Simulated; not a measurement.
# AlN (P6_3mc): Si_Al, q = −1, part 2 of 2

One charge state (−1) of a substitutional impurity in AlN (P6_3mc), run in a cell of 72 host atoms with 1 Al taken out and 1 Si put in.

Plane-wave PAW DFT, r2SCAN and HSE06; relaxation and single points of a defect supercell at fixed charge in a uniform background.

So far. Step 2 (Geometry, r2SCAN): Among the bonds that opened: N43–Si34 1.89 to 2.62 Å.

### Step 3. Relaxing the atoms, HSE06

Level of this step: plane-wave PAW DFT, HSE06; relaxation of all atoms of a supercell at fixed charge in a uniform background; PAW set soft_1.

A change of functional changes the forces, most of all where a carrier localises, so the structure is relaxed again under HSE06.

The input, qm1.hrelax/input.yaml:

```yaml
crystal:
  checkpoint: "../qm1.relax.run"
  host: checkpoint
total_charge: -1
basis:
  ecutwfc: 420
  xc_grid: 2
hamiltonian:
  xc: hse06
  pseudopotentials: { kind: paw, paw: { folder: soft_1 } }
kpoints:
  mp_grid: { grid: [1, 1, 1], shift: [0.25, 0.25, 0.25] }
scf:
  occupations: { method: fixed }
  max_iter: 100
output:
  forces: true
  charged_corrections:
    epsilon: [4.49, 4.49, 4.72]
    static_epsilon: [8.15, 8.15, 9.65]
    defect_position: [0.444444, 0.555556, 0.499602]
relax:
  f_tol: 0.03
  max_steps: 40
  escape_saddle: false
checkpoint:
  write: "../qm1.hrelax.run"
  compress: false
  write_wavefunctions: true
  write_every: 100000
```

On the command line:

```bash
dft run input.yaml --threads 8 --pin off --max-ram 18841MiB --backend cpu --events-out ev --progress --plain --runs-dir out
```

Numbers of over 12 decimals in the logs are rounded to 6 here.

The log of the run:

```text
[...]
Warning: kpoints.mp_grid.shift: disabling space-group detection — at a shift other than 0 and half a step a hybrid functional's run that is held to the crystal's symmetry can end above its lowest state, and by default nothing tells of it, so the full k-mesh [...]
crystal.checkpoint: the structure is that of <dir>, a `relax` run, at its step 14: its result, under r2scan at a charge of -1 e; 72 atoms read, 0 with a starting moment; this deck's functional is hse06; no density is read with it (checkpoint.read); [...]
exact exchange: scf.exx.singularity resolves to wigner_seitz, which cuts the screened interaction at the faces of the exchange supercell's Wigner-Seitz cell, so that each pair interacts once, at the shortest of its separations (the periodic images that this [...]
[...]
davidson cushion auto → on  (no smearing: the cushion is to keep the highest requested band from converging to the state above it; pin scf.eigensolver.cushion to override)
Crystal: 72 atoms, lattice volume = 748.907 Å³
Basis set: ecut = 420 eV, 14685 PW (Γ), exchange–correlation on 128×128×144 points (8 copies of the dense FFT grid, shifted against one another)
Bands: 217, of which v1, the nominal top of the filled ones, is band 145 counted from 1 (144 counted from 0)
Symmetry: 1 space group operations
k-points: 1
[...]
SCF iter   1: F=—  HF=-33406.371467 eV  |F-HF|=—  |Δ(HF+E_count)|=         —  Δρ=1.35e-1  dr2=1.67e2  ethr=1.00e-1  ⟨swp⟩=5.0  Hψ=843  notcnv=0
[...]
SCF iter  12: F=-33357.449634 eV  HF=-33357.449634 eV  |F-HF|=1.61e-8  |Δ(HF+E_count)|=   1.15e-7  Δρ=2.31e-6  dr2=4.06e-8  ethr=6.99e-11  ⟨swp⟩=5.0  Hψ=605  notcnv=0
SCF 1 converged in 12 iterations: F = -33357.449634 eV  dr2 = 4.06e-8
[...]
Exchange kernel: α = 0.2500, screened, ω = 0.2079 Å⁻¹, Wigner–Seitz truncation, v(0) = 858.6100 eV·Å³, q-mesh 1×1×1, nearest image of the exchange supercell L = 9.32 Å, pair-density grid 45×45×48, without the augmentation charges, whose exchange is taken in [...]
Frozen-core exchange: fock
[...]
SCF iter   7: F=-33374.339381 eV  HF=-33374.339385 eV  |F-HF|=4.29e-6  |Δ(HF+E_count)|=   6.70e-5  Δρ=2.51e-5  dr2=9.76e-6  ethr=3.20e-8  ⟨swp⟩=4.0  Hψ=684  notcnv=0
SCF 2 stopped early in 7 iterations: F = -33374.339381 eV  dr2 = 9.76e-6
  Residual-converged pass: ⟨swp⟩=3.0  Hψ=551  notcnv=0  max |occ|·‖R‖ = 6.5e-6 eV (tolerance 6.7e-6 eV)  dr2=9.84e-6  dr2_onsite=8.54e-7  max |Δocc| = 0.0e0
hybrid outer 1: dexx = +1.050e-1 eV, tail = 5.16e-5 eV
SCF iter   1: F=—  HF=-33374.338813 eV  |F-HF|=—  |Δ(HF+E_count)|=         —  Δρ=1.73e-5  dr2=2.25e-6  ethr=8.90e-8  ⟨swp⟩=8.0  Hψ=534  notcnv=0
[...]
SCF iter   4: F=-33374.338813 eV  HF=-33374.338813 eV  |F-HF|=3.56e-9  |Δ(HF+E_count)|=   1.06e-8  Δρ=1.06e-6  dr2=6.60e-9  ethr=4.53e-11  ⟨swp⟩=4.0  Hψ=572  notcnv=0
SCF 3 converged in 4 iterations: F = -33374.338813 eV  dr2 = 6.60e-9
[...]
hybrid outer 2: dexx = +4.647e-7 eV, tail = 1.69e-8 eV, Δε = 8.39e-4 eV (about 1.83e-5 eV left of the loop's levels), ΔF = 2.54e-3 eV/Å (tail 1.69e-4)
relax step   1: F+E_penalty+E_count = -33374.33881333 eV  Δ(F+E_penalty+E_count) = +0.000e0 eV  max|allowed force component| = 7.502e-2 eV/Å  Δτ_max = 0.0000 Å  (23 SCF iters, accepted)
[...]
relax step   2: F+E_penalty+E_count = -33374.33937976 eV  Δ(F+E_penalty+E_count) = -5.664e-4 eV  max|allowed force component| = 4.117e-2 eV/Å  Δτ_max = 0.0041 Å  (10 SCF iters, accepted)
[...]
relax step   3: F+E_penalty+E_count = -33374.33955850 eV  Δ(F+E_penalty+E_count) = -1.787e-4 eV  max|allowed force component| = 6.268e-3 eV/Å  Δτ_max = 0.0018 Å  (9 SCF iters, accepted)
hybrid SCF converged: 2 outer / 9 inner (+0 warm-up), last move |dexx| = 4.22e-9 eV, tail = 1.22e-8 eV
Stability not checked: this state was not tested for a lower state beside it, because the functional holds exact exchange (a hybrid, or Hartree-Fock), whose exchange loop this test does not read (fock_operator; see scf.lower_state_search)
Free energy (F): -33374.339558 eV
[...]
Internal energy: -33374.339558 eV  (E = F + TS)
E sigma→0 (E₀):  -33374.339558 eV
Fermi energy:    9.778765 eV
[...]
--- Forces (eV/Å), atoms counted from 1 ---
  atom   1  Al    -0.00003239    -0.00031151    -0.00116772
  atom   2  Al     0.00265635     0.00014526    -0.00117031
  [... 6 atoms left out ...]
  atom   9  Al    -0.00224867    -0.00139126    -0.00250607
  [... 1 atom left out ...]
  atom  11  N      0.00459578     0.00277563     0.00218767
  [... 14 atoms left out ...]
  atom  26  Al    -0.00219002     0.00004427    -0.00137795
  [... 7 atoms left out ...]
  atom  34  Si    -0.00100380    -0.00463933     0.00348863
  atom  35  N     -0.00501884     0.00097095     0.00352488
  [... 4 atoms left out ...]
  atom  40  N      0.00055685     0.00104288    -0.00493470
  atom  41  Al    -0.00042518    -0.00033647     0.00012791
  [... 1 atom left out ...]
  atom  43  N      0.00016484     0.00626935    -0.00016793
  [... 1 atom left out ...]
  atom  45  Al    -0.00024695     0.00011922    -0.00168156
  [... 27 atoms left out ...]
  max |Σ_I F_I| component: 1.56e-4 eV/Å
[...]
--- Band table (eV) ---
[...]
guard bands above this table: 20 of the run's 217 bands. The solve was not asked for them (output.publish_guard_bands: true or output.eigenvalues: true publishes all)
--- Relaxed structure (3 steps of the walk, 3 accepted, 0 SCFs on fresh bases) ---
  F+E_penalty+E_count = -33374.33955850 eV   max|allowed force component| = 6.268e-3 eV/Å
  atoms:
    - { symbol: Al, position: [0.221246, 0.108927, 0.246534] }
    - { symbol: Al, position: [0.130929, 0.228190, 0.505472] }
    [... 6 atoms left out ...]
    - { symbol: Al, position: [0.224717, 0.448440, 0.246074] }
    [... 1 atom left out ...]
    - { symbol: N, position: [0.226239, 0.456801, 0.434017] }
    [... 14 atoms left out ...]
    - { symbol: Al, position: [0.430601, 0.228062, 0.505270] }
    [... 7 atoms left out ...]
    - { symbol: Si, position: [0.404760, 0.476187, 0.519312] }
    - { symbol: N, position: [0.563587, 0.455944, 0.433562] }
    [... 4 atoms left out ...]
    - { symbol: N, position: [0.444535, 0.555475, 0.689604] }
    - { symbol: Al, position: [0.555839, 0.778228, 0.257074] }
    [... 1 atom left out ...]
    - { symbol: N, position: [0.559559, 0.786030, 0.442072] }
    [... 1 atom left out ...]
    - { symbol: Al, position: [0.556273, 0.779147, 0.744652] }
    [... 27 atoms left out ...]
```

Wall time 2.5 min (8 threads of Arm Neoverse V2, shared host); peak memory 1.9 GiB; 19 min of CPU time.

Step by step:

```
step  energy less that of the first step (eV)  largest force component (eV/Å)
   1                                   0.0000                          0.0750
   2                                  -0.0006                          0.0412
   3                                  -0.0007                          0.0063
```

The largest force component ends at 0.0063 eV/Å, within the tolerance of 0.03 eV/Å. The energy fell by 0.00 eV.

Neighbours of Si34 at the end:

```
atom  distance (Å)
 N11         1.795
 N35         1.799
 N40         1.812
 Al2         2.444
Al26         2.446
 N43         2.616
Al37         2.808
Al13         2.811
```

### Step 4. Single point

This run also reports how far each state near the gap is spread.

The input, qm1.hyb/input.yaml:

```yaml
crystal:
  checkpoint: "../qm1.hrelax.run"
  host: checkpoint
total_charge: -1
basis:
  ecutwfc: 420
  xc_grid: 2
hamiltonian:
  xc: hse06
  pseudopotentials: { kind: paw, paw: { folder: soft_1 } }
kpoints:
  mp_grid: { grid: [1, 1, 1], shift: [0.25, 0.25, 0.25] }
scf:
  occupations: { method: fixed }
  max_iter: 100
output:
  forces: true
  charged_corrections:
    epsilon: [4.49, 4.49, 4.72]
    static_epsilon: [8.15, 8.15, 9.65]
    defect_position: [0.444444, 0.555556, 0.499602]
  eigenvalues: true
  eigenstates: { localisation: true }
  populations: true
checkpoint:
  read: "../qm1.hrelax.run"
  write: "../qm1.hyb.run"
  compress: false
  write_wavefunctions: false
  write_every: 100000
```

The log of the run:

```text
[...]
Crystal: 72 atoms, lattice volume = 748.907 Å³
Basis set: ecut = 420 eV, 14685 PW (Γ), exchange–correlation on 128×128×144 points (8 copies of the dense FFT grid, shifted against one another)
Bands: 217, of which v1, the nominal top of the filled ones, is band 145 counted from 1 (144 counted from 0)
Symmetry: 1 space group operations
k-points: 1
[...]
Stability of the state it starts from, as read at its close in the unpolarized treatment: not read, because the functional holds exact exchange (a hybrid, or Hartree-Fock), whose exchange loop this test does not read (fock_operator)
[...]
Frozen-core exchange: fock
[...]
SCF iter   2: F=-33374.339558 eV  HF=-33374.339558 eV  |F-HF|=2.47e-10  |Δ(HF+E_count)|=  7.20e-10  Δρ=7.33e-7  dr2=1.23e-9  ethr=2.11e-12 (applied; sched 1.72e-12)  ⟨swp⟩=3.0  Hψ=520  notcnv=0
SCF 1 converged in 2 iterations: F = -33374.339558 eV  dr2 = 1.23e-9
[...]
[... 4 atoms left out ...]
  atom  40  N      0.00055479     0.00105635    -0.00475049
  atom  41  Al    -0.00042417    -0.00033393     0.00012695
  [... 1 atom left out ...]
  atom  43  N      0.00017305     0.00638388    -0.00023676
  [... 1 atom left out ...]
  atom  45  Al    -0.00024616     0.00011771    -0.00167931
  [... 27 atoms left out ...]
  max |Σ_I F_I| component: 1.67e-5 eV/Å
[...]
F Makov-Payne    = n/a  (the rows are of the electrons' constant alone; dft place-levels tells what screens the charge)
[...]
--- Band table (eV) ---
[...]
--- Löwdin populations: 72 sites ---
  site symbol       q [e]
     0     Al      1.8919
     1     Al      2.0235
  [... 6 atoms left out ...]
     8     Al      1.8898
  [... 1 atom left out ...]
    10      N      5.9970
  [... 14 atoms left out ...]
    25     Al      2.0206
  [... 7 atoms left out ...]
    33     Si      3.0897
    34      N      5.9957
  [... 4 atoms left out ...]
    39      N      5.9773
    40     Al      1.9132
  [... 1 atom left out ...]
    42      N      6.0601
  [... 1 atom left out ...]
    44     Al      1.8922
  [... 27 atoms left out ...]
  spilling = 0.008822 (of n_electrons = 290.000000)
[key lines of the parts left out:]
Free energy (F): -33374.339558 eV
Fermi energy:    9.778758 eV
```

Elapsed: 41 s, on 8 threads; peak memory 2 GiB; 5 min of CPU time.

Reading the cycles: dr2 is the Hartree energy of the density residual (eV), the measure of convergence; HF is the Harris–Foulkes estimate of the energy, which meets the free energy F at convergence.

States next to the filling edge at the first k-point, on the run's own zero (eigenstates.tsv). The participation number counts the atoms that a state is spread over, of 72; bands count from 0.

```
spin  band  energy (eV)  occupation  participation  largest share on  share
both   139        5.818        2.00           34.7               N27   0.06
both   140        5.870        2.00           35.3               N43   0.07
both   141        5.925        2.00           21.1               N43   0.14
both   142        6.056        2.00           25.3               N43   0.12
both   143        6.591        2.00            3.7               N43   0.50
both   144        9.779        2.00            7.7              Si34   0.30
both   145       12.747        0.00           61.8              Si34   0.04
both   146       12.877        0.00           63.4              Al37   0.03
both   147       13.099        0.00           66.1              Al57   0.03
both   148       13.126        0.00           64.1              Al21   0.03
both   149       13.163        0.00           67.5              Al70   0.02
```

Under HSE06 at one point at (¼, ¼, ¼), the highest filled state is spread over 8 of 72 atoms, and the lowest empty one, 2.97 eV above it, is spread over 62 of 72 atoms.

Valence electrons by atom (Löwdin), nearest atoms first, with the excess over far atoms of the same element, which can also hold differences between inequivalent host sites (the log counts sites from 0):

```
atom  distance from the centre (Å)  electrons  excess
Si34                          0.67      3.090       -
 N11                          1.88      5.997  -0.056
 N35                          1.89      5.996  -0.057
 N40                          1.89      5.977  -0.075
 N43                          1.95      6.060   0.007
 Al2                          2.99      2.024   0.128
Al26                          2.99      2.021   0.125
Al41                          3.01      1.913   0.017
```

### Step 5. Summary of results

```json
{
  "charge": "−1",
  "total moment": "none, the run has no spin polarisation",
  "energy gained in the first finished relaxation of this state as set up": "3.72 eV, from the randomly displaced start",
  "largest displacement from the ideal sites (HSE06)": "0.67 Å, counted against the far atoms",
  "neighbours of Si34 (HSE06)": "N 1.79, N 1.80, N 1.81, Al 2.44, Al 2.45, N 2.62 Å",
  "move of Si34 off its site": "0.67 Å",
  "highest filled state at the first k-point": "spread over 8 of 72 atoms",
  "lowest empty state at the first k-point": "2.97 eV above it, spread over 62 of 72 atoms"
}
```

What this shows: At charge −1 the cell relaxes by 3.72 eV from its start (a figure that depends in part on that start) in its first finished relaxation; after the last one (HSE06) atoms stand up to 0.67 Å from the ideal sites; at the first k-point the highest filled state is spread over 8 of 72 atoms and the lowest empty one lies 2.97 eV above it. The energy fell by 3.719 eV from the randomly displaced start; against the sites as typed, Si34 ends farthest off, by 0.66 Å, once the mean shift is taken out. Si34 ends 0.67 Å from where it was put, so the defect's name tells the start alone. Under HSE06, first to last step the energy falls by 0.001 eV; the largest move, 0.005 Å, is that of N43. Limits: one k-point off the zone centre stands for the whole zone.

[Logs are printed without paths, hosts, clocks, repeated set-up lines and the standing remarks that a program may print on its own settings, such as how far it seeks lower states.]

[Hosts, paths, dates, database ids (printed as entryN), source tags and the programs' standing remarks are cut or masked in the printed files.]

[A defect's name tells the site on which it was built; relaxed atoms can leave that site.]

[For some hosts the program warned that the k-mesh of the response run may be too coarse for force constants and the static dielectric constant; such warnings are not shown here.]
